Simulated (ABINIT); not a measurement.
# Excitons of CdS (Greenockite): kernels and approximations, part 2 of 2

Wanted: excitons and ε₂ of CdS (Greenockite), with cost.

ABINIT 10.8.3; PBE and many-body steps on it, plane waves. Known limits of the many-body steps: not at the basis limit; no spin-orbit coupling; coarse k mesh; bindings not settled in the k mesh.

So far. Step 9 (Empty states on the mesh, 9×9×6 mesh, 38 bands): On this mesh the gap is 1.198 eV. Step 10 (k mesh (9×9×6)): The lowest state lies at 1.987 eV, 0.082 eV under the direct gap.

## Step 11: Empty states on the mesh, 12×12×8 mesh, 38 bands

This step: DFT, PBE, plane waves, norm-conserving pseudopotentials.

run.abi reads:

```
acell 3*1.0 Angstrom
rprim 
  4.137000000025 -0.000000000006 0.000000000000
  -2.068500000008 3.582747095481 0.000000000000
  0.000000000000 0.000000000000 6.714400000000
ntypat 2
znucl 48 16
natom 4
typat 1 1 2 2
xred 
  0.666666666667 0.333333333333 0.000000000000
  0.333333333333 0.666666666667 0.500000000000
  0.666666666667 0.333333333333 0.375000000000
  0.333333333333 0.666666666667 0.875000000000
pp_dirpath "pseudos"
pseudos "Cd.upf, S.upf"
ecut 47
ngkpt 12 12 8
nshiftk 1
shiftk 0 0 0
kptopt 1
chksymbreak 0
iscf -2
irdden 1
istwfk *1
nband 38
nbdbuf 4
tolwfr 1e-09
nstep 60
prtvol 0
indata_prefix "in"
outdata_prefix "out"
tmpdata_prefix "tmp"
```

Started as:

```sh
> OMP_NUM_THREADS=1 mpirun -n 4 abinit run.abi > log
```

Run time: 4 min. Hardware: 4 MPI ranks of Arm Neoverse V1, shared host; peak memory 0.89 GiB.

This step gave:

* gap: 1.198 eV
* k of the valence top: 0, 0, 0
* k of the conduction bottom: 0, 0, 0
* least direct gap: 1.198 eV
* k points computed: 95
* lowest point of the top converged band, above the valence top: 6.786 eV

On this mesh the gap is 1.198 eV.

## Step 12: k mesh (12×12×8)

This step: Bethe-Salpeter equation on PBE with a scissors shift, plane waves, norm-conserving pseudopotentials.

run.abi, as its differences from that of step 11:

```diff
@@ -22,10 +22,21 @@
 chksymbreak 0
-iscf -2
+istwfk *1
+occopt 1
+irdwfk 1
+optdriver 99
+bs_calctype 1
+mbpt_sciss 0.871 eV
+bs_loband 25
+nband 27
+bs_exchange_term 1
+bs_coulomb_term 21
+bs_coupling 0
+bs_algorithm 1
+bs_freq_mesh 0 5 0.05 eV
+zcut 0.1 eV
+ecuteps 3
+ecutwfn 23.5
+inclvkb 2
+mdf_epsinf 13.58
 irdden 1
-istwfk *1
-nband 38
-nbdbuf 4
-tolwfr 1e-09
-nstep 60
-prtvol 0
 indata_prefix "in"
```

The job ended after 4.2 min (4 MPI ranks; peak memory 4 GiB).

Numbers from this step:

| Quantity | Value |
| --- | --- |
| direct gap of the transition levels | 2.069 eV |
| transitions in the window | 2304 |
| first strong exciton (over a fiftieth of the strongest listed) | 2.007 eV |
| lowest state | 2.007 eV |
| binding of the lowest state below the direct gap | 0.06172 eV |
| Coulomb term of one mesh cell | 0.06197 eV |

The binding is 1.00 times the screened Coulomb term of one mesh cell (0.06 eV), so it is not shown settled.

The lowest state lies at 2.007 eV, 0.062 eV under the direct gap.

The window of bands is narrower than in the first exciton run, so this row is not like for like with it.

## Step 13: Triplet (no exchange term)

run.abi, as its differences from that of step 12:

```diff
@@ -17,3 +17,3 @@
 ecut 47
-ngkpt 12 12 8
+ngkpt 3 3 2
 nshiftk 1
@@ -28,6 +28,6 @@
 mbpt_sciss 0.871 eV
-bs_loband 25
-nband 27
-bs_exchange_term 1
-bs_coulomb_term 21
+bs_loband 22
+nband 28
+bs_exchange_term 0
+bs_coulomb_term 11
 bs_coupling 0
@@ -39,4 +39,3 @@
 inclvkb 2
-mdf_epsinf 13.58
-irdden 1
+irdscr 1
 indata_prefix "in"
```

It took 5.2 s on 4 MPI ranks; peak memory 0.48 GiB.

The lowest triplet lies at 1.818 eV; without spin-orbit coupling triplets are dark, so no spectrum is read.

## Step 14: First band above the last

run.abi, as its differences from that of step 13:

```diff
@@ -28,5 +28,5 @@
 mbpt_sciss 0.871 eV
-bs_loband 22
+bs_loband 29
 nband 28
-bs_exchange_term 0
+bs_exchange_term 1
 bs_coulomb_term 11
@@ -35,3 +35,3 @@
 bs_freq_mesh 0 5 0.05 eV
-zcut 0.1 eV
+zcut 0.15 eV
 ecuteps 3
```

Run time: 2.3 s. Hardware: 4 MPI ranks; peak memory 0.14 GiB.

The run stopped with an error after 2.3 s.

The program's words: Wrong number of transitions: my_hsize= 0

The fault put into this input: a window without a filled band.

## Step 15: The runs together

Times are wall times on 4 MPI ranks of Arm Neoverse V1, shared host, good to a factor of about two.

```csv
run,mesh,transitions,broadening (eV),direct gap (eV),lowest state (eV),binding (eV),mesh cell's term (eV),tallest peak (eV),height,time
excitons,3×3×2,180,0.1,2.069,1.850,0.219,0.248,1.85,50.2,5.2 s
model screening,3×3×2,36,0.1,2.069,1.862,0.207,0.248,1.85,31.7,4.5 s
k mesh (6×6×4),6×6×4,288,0.1,2.069,1.949,0.120,0.124,4.75,7.60,13 s
k mesh (9×9×6),9×9×6,972,0.1,2.069,1.987,0.082,0.083,4.75,5.93,54 s
k mesh (12×12×8),12×12×8,2304,0.1,2.069,2.007,0.062,0.062,4.80,4.67,4.2 min
triplet (no exchange term),3×3×2,180,0.1,2.069,1.818,0.251,0.248,-,-,5.2 s
```

## Step 16: Results

| Item | Value |
| --- | --- |
| excitons | lowest state 1.850 eV (not settled in the k mesh) |
| model screening | lowest state 1.862 eV (not settled in the k mesh) |
| k mesh (6×6×4) | lowest state 1.949 eV (not settled in the k mesh) |
| k mesh (9×9×6) | lowest state 1.987 eV (not settled in the k mesh) |
| k mesh (12×12×8) | lowest state 2.007 eV (not settled in the k mesh) |
| triplet (no exchange term) | lowest state 1.818 eV (not settled in the k mesh) |

What this shows: On the 3×3×2 mesh the lowest exciton lies at 1.850 eV, 0.219 eV below the direct gap; one cell of the mesh carries a screened Coulomb term of 0.25 eV by a cubic estimate, rough for this lattice, so this binding is not shown settled. Between the two densest meshes the binding falls by 0.97 of the fall in the mesh cell's term (the screened Coulomb energy of a charge repeated on the supercell that the mesh stands for). The binding is still 1.0 times that term, so the mesh does not resolve the exciton and no limit can be drawn. Model screening, against «excitons (3×3×2)»: the lowest state moves by +0.012 eV (keys changed: bs_loband, nband, bs_coulomb_term, irdscr, mdf_epsinf and irdden). k mesh (6×6×4), against «model screening (3×3×2)»: the lowest state moves by +0.087 eV (keys changed: ngkpt). k mesh (9×9×6), against «k mesh (6×6×4)»: the lowest state moves by +0.038 eV (keys changed: ngkpt). k mesh (12×12×8), against «k mesh (9×9×6)»: the lowest state moves by +0.020 eV (keys changed: ngkpt). Triplet (no exchange term), against «excitons (3×3×2)»: the lowest state moves by −0.032 eV (keys changed: bs_exchange_term). Triplets are dark. A rigid shift treats all transitions alike. In the G0W0 table the openings from the upper filled bands to the empty bands at the same k run from +0.87 to +0.98 eV (median +0.93), where the shift is +0.87 eV, so peaks stand off by such differences. Lines within a few meV of each other can be one level split by numerical noise, or distinct levels. Screening is static and electronic alone, and only transitions inside the band window count. The 3×3×2 mesh is coarse for this cell, which bears on the long-range parts of exchange and screening. The many-body steps are scalar-relativistic: spin-orbit coupling is not in them.

[Paths, hosts, dates, memory and timing lines, banners, echoed tables and standing remarks are left out of the program output.]

[Logs are printed without paths, hosts, clocks, repeated set-up lines and the standing remarks that a program may print on its own settings, such as how far it seeks lower states.]

[Runs of the session that timed out or met a known fault of the program may be left out.]

[Hosts, paths, dates, database ids (printed as entryN), source tags and the programs' standing remarks are cut or masked in the printed files.]

[G0W0 gaps are taken among the corrected bands and points alone; a level outside them can change the order at an edge.]

[Where the unnamed code stands beside ABINIT at settings called matched, ABINIT's density can come from a denser mesh and the files from another edition; pairs whose starting gaps differed by over 0.03 eV were left out, so agreement reads better than it is.]
